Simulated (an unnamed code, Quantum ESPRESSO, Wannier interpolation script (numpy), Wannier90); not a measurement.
**Spin Hall response of BaAlGe**

How well does BaAlGe turn a charge current into a spin current?

Calculated with the unnamed code; PBE, plane waves, spinors with spin–orbit coupling; Wannier interpolation.

## Step 1: The structure

It takes space group P-6m2 (No. 187, hexagonal). Conventional cell: a = 4.353 Å, b = 4.353 Å, c = 5.228 Å, α = 90.00°, β = 90.00°, γ = 120.00°. Nearest to Ba lie 6 Al at 3.63 Å and 6 Ge at 3.63 Å. Al has 3 Ge at 2.51 Å and 6 Ba at 3.63 Å nearest. Nearest to Ge lie 3 Al at 2.51 Å and 6 Ba at 3.63 Å. Farther neighbours are not listed.

The cell is taken from the Materials Project. The cell comes from a database of computed structures and need not be a phase that has been made.

## Step 2: The state with spin–orbit coupling

A spin Hall current needs spin–orbit coupling here, so the states are spinors from the start. The run fixes the density and the energy scale for the windows of the Wannier step. A path through the zone is solved too, as a test for the model.

input.yaml

```yaml
crystal:
  lattice:
    - [4.3526167746, 0.0, 0.0]
    - [-2.1763083873, 3.7694766997, 0.0]
    - [0.0, 0.0, 5.2277673]
  atoms:
    - { symbol: Ba, position: [0.0, 0.0, 0.0] }
    - { symbol: Al, position: [0.66666667, 0.33333333, 0.5] }
    - { symbol: Ge, position: [0.33333333, 0.66666667, 0.5] }
kpoints:
  mp_grid: { grid: [6, 6, 4] }
  band_path:
    path:
      - [0.0, 0.0, 0.0]
      - [0.5, 0.0, 0.0]
      - [0.3333333333, 0.3333333333, 0.0]
      - [0.0, 0.0, 0.0]
      - [0.0, 0.0, 0.5]
      - [0.5, 0.0, 0.5]
    npoints: 15
scf:
  occupations: { method: fermi_dirac, width: 0.05 }
  n_extra_bands: 27
  max_iter: 120
hamiltonian:
  xc: pbe
  pseudopotentials: { kind: nc_fr }
magnetization:
  noncollinear: true
  spin_orbit: true
basis:
  ecutwfc: 850.0
output:
  write_bands: true
  eigenvalues: true
checkpoint:
  write: ck
```

On the command line:

```sh
> dft run input.yaml --threads 4 --pin off --max-ram 9216MiB --backend cpu --events-out ev --progress --plain --runs-dir out
```

Numbers of over 12 decimals in the logs are rounded to 6 here.

Output:

```text
Warning: basis.ecutwfc = 850 eV is below the records' recommended 1061.244064 eV, and the density's cutoff is lower with it unless basis.ecutrho_ratio is high enough to keep the records' density cutoff: compare with a run at a higher cutoff
scf.n_extra_bands = 27 over 27 filled bands (N_el = 27.0): the run solves 54 bands
Engine: dft, aarch64-unknown-linux-gnu
Pseudopotentials: kind: nc_fr
Pseudopotential: Ba, nc_fr, valence charge 10, recommended cutoff 770 eV (normal), Ba.nc_fr.paw (PseudoDojo's, or run here from an input of PseudoDojo's: the run reads no file of this project's for it)
Pseudopotential: Al, nc_fr, valence charge 3, recommended cutoff 544.227725 eV (normal), Al.nc_fr.paw (PseudoDojo's, or run here from an input of PseudoDojo's: the run reads no file of this project's for it)
Pseudopotential: Ge, nc_fr, valence charge 14, recommended cutoff 1061.244064 eV (normal), Ge.nc_fr.paw (PseudoDojo's, or run here from an input of PseudoDojo's: the run reads no file of this project's for it)
Functional definition: PBE
  parameter kappa = 0.804
  parameter beta = 0.066725
  exchange = pbe_x(kappa = kappa, mu = beta*pi^2/3)
  correlation = pbe_c(beta = beta)
non-collinear run that drives no moment, with spin-orbit: no starting moment large enough to seed its density (crystal.atoms[].spin), no starting occupations that ask for one, no magnetisation constraint and no magnetic field, so the semilocal B_xc is pinned to zero
Crystal: 3 atoms, lattice volume = 85.772 Å³
Basis set: ecut = 850 eV, 4831 PW (Γ)
Bands: 54, of which v1, the nominal top of the filled ones, is band 27 counted from 1 (26 counted from 0)
Symmetry: 12 space group operations + 12 with time reversal
Magnetic group: BNS 187.210 (UNI 1440), of the structure as read, at distance tolerance 4.4e-5 Å
k-points: 21 of 144 (time reversal used)
Projection manifold: j_resolved (fully-relativistic pseudo-atomic orbitals)
Non-local potential: Ba, projectors of the file, l = 0: 2, l = 1: 4, l = 2: 4, l = 3: 4
Non-local potential: Al, projectors of the file, l = 0: 2, l = 1: 4, l = 2: 4
Non-local potential: Ge, projectors of the file, l = 0: 2, l = 1: 4, l = 2: 4
Initial density: superposition of atomic densities (chi_scale 0.1, normalization cell, long waves kept (reshape's long-wave potential 0.00 eV rms))
Initial wavefunctions: pseudopotential atomic-orbital guess
Functional: x = pbe(κ = 0.804, μ = 0.219515), c = pbe(β = 0.066725)
SCF iter   1: F=—  HF=-3257.829821 eV  |F-HF|=—  |Δ(HF+E_count)|=         —  Δρ=4.47e-2  dr2=3.08e0  dr2_m=0.00e0 (ungated)  ethr=3.10e-3  |M|=0.00e0 ∫|m|=0.00e0 μB  |m|>n=0.0e0 m-floor=0.0e0 τ_xc=0.0e0  β_m=0.30  ⟨swp⟩=12.5  Hψ=10828  notcnv=0  defer=320
preconditioner: auto → Kerker (q_TF=auto, 2.250 Å⁻¹)  [metal: Δε(μ)=0.026 eV  Ē_g=12.417 eV  σ=0.050 eV  W_gap=0.13  n_scr=20 (ndim 8)  ℏωp=15.5 eV  f_vac=0.000  D(μ)=2.34/eV (n_scr^D=20)]
spin=Noncollinear: Kerker preconditioning applied to the charge; magnetization (m_x, m_y, m_z) channels mix plain (no charge-response kernel on spin).
SCF iter   2: F=—  HF=-3257.295534 eV  |F-HF|=—  |Δ(HF+E_count)|=   5.34e-1  Δρ=3.11e-2  dr2=1.64e0  dr2_m=0.00e0 (ungated)  ethr=3.10e-3  |M|=0.00e0 ∫|m|=0.00e0 μB  |m|>n=0.0e0 m-floor=0.0e0 τ_xc=0.0e0  β_m=0.65  ⟨swp⟩=1.7  Hψ=1380  notcnv=0  defer=364
SCF iter   3: F=—  HF=-3256.751913 eV  |F-HF|=—  |Δ(HF+E_count)|=   5.44e-1  Δρ=6.92e-3  dr2=5.48e-2  dr2_m=0.00e0 (ungated)  ethr=3.10e-3  |M|=0.00e0 ∫|m|=0.00e0 μB  |m|>n=0.0e0 m-floor=0.0e0 τ_xc=0.0e0  β_m=0.82  ⟨swp⟩=3.3  Hψ=1606  notcnv=0  defer=375
SCF iter   4: F=—  HF=-3256.739014 eV  |F-HF|=—  |Δ(HF+E_count)|=   1.29e-2  Δρ=2.82e-3  dr2=2.71e-3  dr2_m=0.00e0 (ungated)  ethr=2.03e-4  |M|=0.00e0 ∫|m|=0.00e0 μB  |m|>n=0.0e0 m-floor=0.0e0 τ_xc=0.0e0  β_m=0.84  ⟨swp⟩=4.4  Hψ=2126  notcnv=0  defer=410
SCF iter   5: F=—  HF=-3256.738718 eV  |F-HF|=—  |Δ(HF+E_count)|=   2.96e-4  Δρ=5.77e-4  dr2=4.94e-4  dr2_m=0.00e0 (ungated)  ethr=1.00e-5  |M|=0.00e0 ∫|m|=0.00e0 μB  |m|>n=0.0e0 m-floor=0.0e0 τ_xc=0.0e0  β_m=0.92  ⟨swp⟩=2.0  Hψ=947  notcnv=0  defer=410
SCF iter   6: F=—  HF=-3256.738804 eV  |F-HF|=—  |Δ(HF+E_count)|=   8.59e-5  Δρ=1.93e-4  dr2=5.42e-5  dr2_m=0.00e0 (ungated)  ethr=1.83e-6  |M|=0.00e0 ∫|m|=0.00e0 μB  |m|>n=0.0e0 m-floor=0.0e0 τ_xc=0.0e0  β_m=0.96  ⟨swp⟩=2.1  Hψ=914  notcnv=0  defer=410
SCF iter   7: F=—  HF=-3256.738777 eV  |F-HF|=—  |Δ(HF+E_count)|=   2.68e-5  Δρ=3.20e-5  dr2=1.47e-6  dr2_m=0.00e0 (ungated)  ethr=2.01e-7  |M|=0.00e0 ∫|m|=0.00e0 μB  |m|>n=0.0e0 m-floor=0.0e0 τ_xc=0.0e0  β_m=0.98  ⟨swp⟩=2.0  Hψ=976  notcnv=0  defer=410
SCF iter   8: F=-3256.738778 eV  HF=-3256.738778 eV  |F-HF|=1.75e-8  |Δ(HF+E_count)|=   5.10e-7  Δρ=7.82e-6  dr2=7.96e-8  dr2_m=0.00e0 (ungated)  ethr=3.70e-10  |M|=0.00e0 ∫|m|=0.00e0 μB  |m|>n=0.0e0 m-floor=0.0e0 τ_xc=0.0e0  ⟨swp⟩=21.8  Hψ=11329  notcnv=0
SCF 1 converged in 8 iterations: F = -3256.738778 eV  dr2 = 7.96e-8
NSCF: frozen V_eff on 76 k-points
SCF converged after 8 iterations
Magnetization: |M| = 0.0000 μB,  M = (+0.0000, +0.0000, +0.0000) μB
Absolute magnetization: 0.0000 μB (∫|m|)
  site 0: m = (+0.0000, +0.0000, +0.0000) μB, |m| = 0.0000 μB  (R = 1.50 Å)
  site 1: m = (+0.0000, +0.0000, +0.0000) μB, |m| = 0.0000 μB  (R = 1.04 Å)
  site 2: m = (+0.0000, +0.0000, +0.0000) μB, |m| = 0.0000 μB  (R = 1.04 Å)
Free energy (F): -3256.738778 eV
Harris-Foulkes:  -3256.738778 eV  (|F-HF|=1.75e-8)
Internal energy: -3256.722495 eV  (E = F + TS)
E sigma→0 (E₀):  -3256.730636 eV
Entropy (-TS):   -0.016283 eV (-5.428 meV/atom)
Fermi energy:    8.277261 eV
--- Per-component energies (eV) ---
  E_band       = -186.438527
  E_kinetic    = 2021.904057
  E_local      = -2438.996821  (includes V_loc(G=0)·N_el)
  E_nonlocal   = -1163.840686
  E_hartree    = 980.690565
  E_xc         = -801.945760
  E_vxc        = -566.893713  (∫ρ·V_xc dr)
  E_ewald      = -1854.533850
  E_smearing   = -0.016283  (= −TS)
  E_closure    = 0.000000  (closes the sum)
  Σ components = -3256.738778   (vs F -3256.738778, Δ=0.00e0)
--- Band table (eV; the first three rows and the last of 21) ---
  k-point 0: bands = [... 23 lower, 7.2248, 7.3092, 7.3092, 7.7624, 7.7624, 8.6784, 8.6784, 11.0676, ... 23 higher]
  k-point 1: bands = [... 23 lower, 7.3245, 7.4295, 7.4325, 8.5940, 8.5940, 9.3625, 9.3625, 10.2969, ... 23 higher]
  k-point 2: bands = [... 23 lower, 7.4493, 7.5712, 7.5712, 8.8760, 8.8760, 9.9359, 9.9359, 9.9660, ... 23 higher]
  k-point 20: bands = [... 23 lower, 5.4149, 7.2736, 7.4127, 7.9976, 8.1484, 11.2035, 11.2072, 11.6241, ... 23 higher]
```

It took 65 s on 4 threads of Arm Neoverse V1, shared host; peak memory 1.4 GiB.

The column dr2 measures how far the density is from self-consistency, as an energy; F and HF (Harris–Foulkes) agree once it is small.

Read from the output:

| Quantity | Value |
| --- | --- |
| Fermi energy | 8.277 eV |

The run, held to time reversal, converged; its Fermi energy lies at 8.28 eV on this program's zero.

The cutoff lies under the one recommended for these potentials, to save time; total energies need not be converged at it.

## Step 3: Overlaps and projections

Hall sums need up to millions of k-points, far too many to solve directly. Wannier functions carry the Hamiltonian from a coarse mesh to any point. States in the frozen window are kept exactly on the mesh, and the wide outer window gives the s and p orbitals states to project on.

Trial orbitals: Ba 6s, Ba 6p, Ba 5d, Al 3s, Al 3p, Ge 4s and Ge 4p (34 spinor functions). The windows are counted from the Fermi energy of the run before: outer to 26.6 eV above it, frozen to 3.0 eV.

input.yaml, the sections that differ from step 2:

```yaml
kpoints:
  mp_grid: { grid: [6, 6, 4] }
checkpoint:
  read: ck
  post_process_only: true
output:
  wannier:
    kmesh: [4, 4, 3]
    projections:
      - { species: Ba, l: s, shell: 6 }
      - { species: Ba, l: p, shell: 6 }
      - { species: Ba, l: d, shell: 5 }
      - { species: Al, l: s, shell: 3 }
      - { species: Al, l: p, shell: 3 }
      - { species: Ge, l: s, shell: 4 }
      - { species: Ge, l: p, shell: 4 }
    seedname: w
    disentanglement: { window: [-1.63, 34.89], frozen_window: [-1.63, 11.28] }
# crystal, scf, hamiltonian, magnetization, basis: as in step 2
```

Output:

```text
[...]
Ba: the file doesn't list 5d, so it is added from the neutral free atom
Ba: the file doesn't list 6p, so it is added from the neutral free atom
[...]
Crystal: 3 atoms, lattice volume = 85.772 Å³
Basis set: ecut = 850 eV, 4831 PW (Γ)
Bands: 54, of which v1, the nominal top of the filled ones, is band 27 counted from 1 (26 counted from 0)
[... 1 set-up line left out ...]
[...]
k-points: 21 of 144 (time reversal used)
Projection manifold: j_resolved (fully-relativistic pseudo-atomic orbitals)
[...]
Stability of the state it starts from, as read at its close in the noncollinear treatment: not read negative (Ritz values of 1 − χ₀K, real part plus size of imaginary part, from 1.1 to 1.2, by its mixing steps under the symmetry group of the SCF that read it)
[...]
NSCF: frozen V_eff on 21 k-points
SCF 1: post-processed at a frozen density
[...]
the Wannier pass solved 11 of the 48 points of its mesh, and has the states at the others by symmetry: states obtained by the crystal's operations at points that were solved too leave a residual of 1.19e-13 eV (read by the count's bands and the next), within 8.33e-6 eV
[...]
post-processed at a frozen density (a non-self-consistent diagonalisation pass)
Frozen density: held to its close (this run's Kohn–Sham map moves it by 1.003 times the closing residual that it is held to, a close tighter than 2.5e-8 e/Å³ being held as that figure; up to 4 times is held)
Magnetization: |M| = 0.0000 μB,  M = (+0.0000, +0.0000, +0.0000) μB
Absolute magnetization: 0.0000 μB (∫|m|)
  site 0: m = (+0.0000, +0.0000, +0.0000) μB, |m| = 0.0000 μB  (R = 1.50 Å)
  site 1: m = (+0.0000, +0.0000, +0.0000) μB, |m| = 0.0000 μB  (R = 1.04 Å)
  site 2: m = (+0.0000, +0.0000, +0.0000) μB, |m| = 0.0000 μB  (R = 1.04 Å)
Free energy (F): -3256.738778 eV
[...]
Internal energy: -3256.722495 eV  (E = F + TS)
E sigma→0 (E₀):  -3256.730636 eV
Entropy (-TS):   -0.016283 eV (-5.428 meV/atom)
Fermi energy:    8.277261 eV
[...]
--- Band table (eV; the first three rows and the last of 21) ---
  k-point 0: bands = [... 23 lower, 7.2248, 7.3092, 7.3092, 7.7624, 7.7624, 8.6784, 8.6784, 11.0676, ... 23 higher]
  k-point 1: bands = [... 23 lower, 7.3245, 7.4295, 7.4325, 8.5940, 8.5940, 9.3625, 9.3625, 10.2969, ... 23 higher]
  k-point 2: bands = [... 23 lower, 7.4493, 7.5712, 7.5712, 8.8760, 8.8760, 9.9359, 9.9359, 9.9660, ... 23 higher]
  k-point 20: bands = [... 23 lower, 5.4149, 7.2736, 7.4127, 7.9976, 8.1484, 11.2035, 11.2072, 11.6241, ... 23 higher]
```

It took 99 s on 4 threads; peak memory 1.5 GiB; 6.3 min of CPU time.

The run warns that some states missed the solver's threshold; the test on the path below shows whether that reached the model.

The run wrote the overlaps, projections and energies for the next step.

## Step 4: Berry-phase sums

Now the model is summed over the zone. Several meshes show the convergence; the finer ones use the symmetry of the state to skip equivalent points.

A script picks the subspace from the projections, lowers the spread by a short descent, and takes spin and orbital operators from the orthonormalised projections. Pairs of states closer than 0.02 eV are damped in the spin and orbital sums (the key broadening serves the optics alone). Meshes are rounded to multiples of the Wannier mesh, and the results are averaged over the point group, which imposes its zeros and equalities. The tops of the windows are set anew from the energies on the Wannier mesh. 

berry.in

```
seed = w
model = projections
fermi_energy = 8.27726
temperature = 100
threads = 4
electrons = 9
meshes = 24 24 18  56 56 42  84 84 63
reduce_mesh = true
outer_window = -1.63 33.82
frozen_window = -1.63 11.28
subspace_iterations = 15
spread_steps = 150
start = atomic
broadening = 0.05
plane = -0.5 -0.0 -0.5  1 0 0  0 0 1
plane_points = 61
node_window = 0.2
node_mesh = 14
bands_file = bands.tsv
path = 0 0 0  0.5 -0 0  0.33333333 0.33333333 0  0 0 0  0 0 0.5  0.5 -0 0.5
check_window = 1.5
```

On the command line:

```sh
> python berry.py berry.in
```

Output:

```text
Wannier interpolation of Berry-phase quantities

 bands 116, functions 34, k-points 48 (4 4 3), neighbours 8
 states in the outer window: 88 to 96; frozen: 12 to 20
 subspace: Omega_I = 55.9763 A^2 after 15 iterations; least singular value of the projections 4.83e-02; spread descent 150 steps; share on the trial orbitals 0.9772
 total spread 70.5439 A^2
   n      centre (A)                     spread (A^2)
   1   -0.3861    0.9680    0.0007     2.5291
   2   -0.3783    0.9713   -0.0007     2.5258
   3    0.0039    0.0134   -1.3985     2.3746
   4    0.0036    0.0139    1.3979     2.3773
   5    0.8374    0.6729    0.0005     2.5356
   6    0.8426    0.6666   -0.0009     2.5397
[...]
sums are averaged over 24 operations of the point group (12 with time reversal)
 Fermi level of the model for 9 electrons at 100 K: 8.3272 eV (+50 meV from the typed one)

 bands on the path within 1.5 eV of the Fermi level: miss against the run's own, r.m.s. 51.6 meV, largest 179 meV (813 levels)
 model ready after 18 s

 anomalous Hall conductivity at the Fermi level (S/cm)
   mesh            T = 0: yz          zx          xy    |  T: yz          zx          xy       seconds   points summed
   24   24   18          0.0         0.0         0.0  |         0.0         0.0         0.0       6.9     10368
   56   56   42          0.0         0.0         0.0  |         0.0         0.0         0.0       6.1      9216
   84   84   63          0.0         0.0         0.0  |         0.0         0.0         0.0      17.3     25344
 mesh 24 24 18: spin Hall z:xy x:yz y:zx     -57.9     -89.8    -208.3; orbital     299.1     977.7     388.9; Nernst   0.000   0.000   0.000
 mesh 56 56 42: spin Hall z:xy x:yz y:zx     -60.4    -106.9    -140.8; orbital     291.6     979.6     382.4; Nernst   0.000   0.000   0.000
 mesh 84 84 63: spin Hall z:xy x:yz y:zx     -56.8    -132.2    -146.7; orbital     292.1     978.6     382.7; Nernst   0.000   0.000   0.000
 largest part removed by the averaging on the shifted mesh 24 24 18 (noise of model and mesh): ahc 1, shc 22, ohc 9

 at the Fermi level, T = 100 K: states below 9.000, density of states 1.710 /eV a cell
[...]
plasma energies xx yy zz (eV):    3.399    3.399    2.551
[...]
spin Hall conductivity ((hbar/e) S/cm); rows current, columns field
   x         0.0        0.0        0.0
             0.0        0.0     -132.2
             0.0      146.7        0.0
   y         0.0        0.0      132.2
             0.0        0.0        0.0
          -146.7        0.0        0.0
   z         0.0      -56.8        0.0
            56.8        0.0        0.0
             0.0        0.0        0.0
 orbital (atom-centred) Hall conductivity ((hbar/e) S/cm); rows current, columns field
   x         0.0        0.0        0.0
             0.0        0.0      978.6
             0.0     -382.7        0.0
   y         0.0        0.0     -978.6
             0.0        0.0        0.0
           382.7        0.0        0.0
   z         0.0      292.1        0.0
          -292.1        0.0        0.0
             0.0        0.0        0.0
[...]
curvature map on 61 x 61 points: largest |Omega| x y z (A^2)       17.3       16.4        5.6

 touching points of neighbouring bands within 0.2 eV: 10 found (5 s; the search isn't exhaustive)
    k (fractional)              lower band  E-EF (eV)  Chern number
   0.0198   0.3326   0.4984        9      -0.024 line or unresolved
  -0.2854  -0.0559   0.4950        9       0.116 line or unresolved
  -0.2968   0.0019   0.0024        9      -0.014 line or unresolved
   0.1117  -0.1179  -0.0023        9      -0.162 line or unresolved
  -0.1194   0.1195  -0.0011        9      -0.146 line or unresolved
   0.2500  -0.2500   0.0000        9       0.118 line or unresolved
  -0.2500   0.2500   0.0000        9       0.118 line or unresolved
   0.0001  -0.2390   0.0001        9       0.134 line or unresolved
   0.0000  -0.2500   0.0000        9       0.118 line or unresolved
  -0.0008   0.2686  -0.0004        9       0.075 line or unresolved

 done after 59 s
```

Run time: 59 s. Hardware: 4 threads; peak memory 0.43 GiB.

The model misses the run's bands near the Fermi energy by more than 50 meV r.m.s. or 400 meV, so its sums are not taken as properties.

Numbers from this step:

| Item | Value |
| --- | --- |
| least singular value of the projections | 0.04830 |
| miss along the path near the Fermi energy, r.m.s. | 0.05161 eV |
| miss along the path near the Fermi energy, largest | 0.1787 eV |

## Step 5: What came out

- Hall conductivities: none obtained

**Reading.** No Hall value is taken from this chain: the model missed its limits, as told above.

[Logs and program files are shortened in this print: banners, set-up blocks, solver, clock and traceback lines can be left out without a mark of their own.]

[Logs are printed without paths, hosts, clocks, repeated set-up lines and the standing remarks that a program may print on its own settings, such as how far it seeks lower states.]

[Hosts, paths, dates, database ids (printed as entryN), source tags and the programs' standing remarks are cut or masked in the printed files.]

[Where a cell is said to come from a database of computed structures, the database is the Materials Project.]

[Lattice constants of own cells that a recipe calls measured were typed without a cited source.]

[This study's Quantum ESPRESSO runs used version 7.5.]
